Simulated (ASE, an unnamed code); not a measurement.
## Void in ZrH (64 atoms): from recipe to cell

The cell is an input for a DFT calculation. Recipe: P4_2/mmc (COD entry) ZrH (cell 3.243, 3.243, 4.948, 90, 90, 90), 3 x 3 x 2 conventional cells, the 4 Zr, 4 H nearest the centre removed; not relaxed, displaced by a Gaussian of 0.02 Å.

Q: How is this cell built with ASE?

build.py (ASE 3.29.0):

```python
import numpy as np
from ase.spacegroup import crystal
from ase.geometry import find_mic

u = crystal(['Zr', 'H'], [[0, 0.5, 0], [0, 0, 0.75]],
            spacegroup=131, setting=1, cellpar=[3.2428, 3.2428, 4.948, 90, 90, 90])
atoms = u.repeat([3, 3, 2])
d = np.linalg.norm(find_mic(atoms.positions - np.array([0.54734, 0.54526, 0.51869]) @ atoms.cell[:], atoms.cell)[0], axis=1)
gone = sorted([a.index for a in atoms if a.symbol == 'Zr'], key=lambda k: (round(d[k], 3), k))[:4]
gone += sorted([a.index for a in atoms if a.symbol == 'H'], key=lambda k: (round(d[k], 3), k))[:4]
del atoms[gone]
atoms.rattle(0.02, seed=70603)
atoms.wrap()
atoms.write('structure.xyz')
print(atoms.get_chemical_formula(), len(atoms), 'atoms; cell', atoms.cell.cellpar().round(3))
```

```console
$ python build.py
H32Zr32 64 atoms; cell [ 9.728  9.728  9.896 90.    90.    90.   ]
```

The cell holds 64 atoms: 32 Zr and 32 H. Cell: a = 9.728 Å, b = 9.728 Å, c = 9.896 Å, α = 90.0°, β = 90.0°, γ = 90.0°. It derives from ZrH (P4_2/mmc, COD entry), repeated 3×3×2. Nearest the centre at fractional (0.547, 0.545, 0.519): H55 at 2.77 Å, H41 at 2.79 Å, Zr62 at 3.03 Å, Zr37 at 3.11 Å, H39 at 3.15 Å, H35 at 3.23 Å, Zr34 at 3.44 Å, Zr43 at 3.47 Å.

```xyz
64
Lattice="9.7284 0.0000 0.0000 0.0000 9.7284 0.0000 0.0000 0.0000 9.8960" Properties=species:S:1:pos:R:3 pbc="T T T"
Zr    0.0039    1.5788    9.8906
Zr    1.6394    9.7257    2.4875
H     0.0018    0.0027    3.7061
H     0.0191    9.7237    1.2411
Zr    9.7283    1.5887    4.9749
Zr    1.5999    0.0354    7.4269
H     9.7032    0.0029    8.6592
H     0.0242    9.6930    6.2204
Zr    0.0116    4.8965    0.0201
Zr    1.5830    3.2494    2.4875
H     0.0305    3.2669    3.6867
H     9.7194    3.2232    1.2504
Zr    9.7012    4.8837    4.9792
Zr    1.6269    3.2335    7.4127
H     9.7245    3.3002    8.6341
H     0.0284    3.2459    6.1839
Zr    9.7105    8.0920    9.8727
Zr    1.5936    6.4713    2.4827
H     9.7202    6.4905    3.7190
H     9.7089    6.4727    1.2136
Zr    9.6975    8.1028    4.9355
Zr    1.6251    6.4963    7.4669
H     0.0043    6.5162    8.6399
H     9.7244    6.5020    6.1901
Zr    3.2512    1.6273    0.0062
Zr    4.8818    0.0041    2.4639
H     3.2480    0.0040    3.6943
H     3.2177    0.0203    1.2505
Zr    3.2671    1.6214    4.9539
Zr    4.8706    0.0015    7.4295
H     3.2268    9.7207    8.6791
H     3.2645    0.0075    6.1584
Zr    3.2424    4.8292    9.8767
Zr    4.8149    3.2212    2.4493
H     3.2632    3.2466    3.7348
H     3.2433    3.2216    1.2085
Zr    4.8796    3.2541    7.4324
H     3.2512    3.2058    8.6680
H     3.1989    3.2404    6.1900
Zr    3.2272    8.0967    9.8852
H     3.2281    6.4523    3.6967
H     3.2236    6.4933    1.2610
Zr    3.2395    8.0772    4.9764
H     3.2636    6.4496    8.6487
Zr    6.4555    1.5791    0.0198
Zr    8.0678    0.0068    2.5149
H     6.5037    9.7183    3.7132
H     6.4856    9.7120    1.2170
Zr    6.5148    1.6223    4.9477
Zr    8.1311    0.0282    7.4306
H     6.4705    9.7101    8.6477
H     6.4962    0.0146    6.1933
Zr    6.4993    4.8635    9.8936
Zr    8.1196    3.2616    2.4640
H     6.5011    3.2493    3.6875
H     6.4668    3.2423    1.2568
Zr    8.1150    3.2301    7.4218
H     6.4908    3.2548    8.6864
Zr    6.4420    8.1141    0.0080
Zr    8.0977    6.5005    2.4534
H     6.4760    6.4631    1.2405
Zr    6.4853    8.1000    4.9859
Zr    8.0907    6.4660    7.4406
H     6.4885    6.5085    8.6642
```

Bonds by pair of elements; cutoffs follow the first minimum of g(r), held within bounds set by covalent radii, and pairs that aren't listed don't count as bonded:

```
pair A-B  cutoff (Å)  bonds  mean length (Å)  spread (Å)  shortest (Å)  B about A  A about B
    H-Zr        2.48    119             2.04       0.029          1.96       3.72       3.72
```

How many atoms have how many bonded neighbours:

```
element  mean  2  3   4
      H  3.72  1  7  24
     Zr  3.72  1  7  24
```

Measured cost of the runs behind these results (ZrH, 64 atoms), on shared hosts:

| program | run | level | k-mesh | cutoff | hardware | wall time |
| --- | --- | --- | --- | --- | --- | --- |
| ASE | building the cell | – | – | – | 1 thread of Intel Xeon at 2.80GHz (Skylake/Cascade Lake) | 1.2 s |
| unnamed code | SCF and DOS | PBE | 2×2×2 | 420 eV | 4 threads of AMD EPYC 7R43 (Zen 3) | 78 s |

[Logs are printed without paths, hosts, clocks, repeated set-up lines and the standing remarks that a program may print on its own settings, such as how far it seeks lower states.]

[Hosts, paths, dates, database ids (printed as entryN), source tags and the programs' standing remarks are cut or masked in the printed files.]
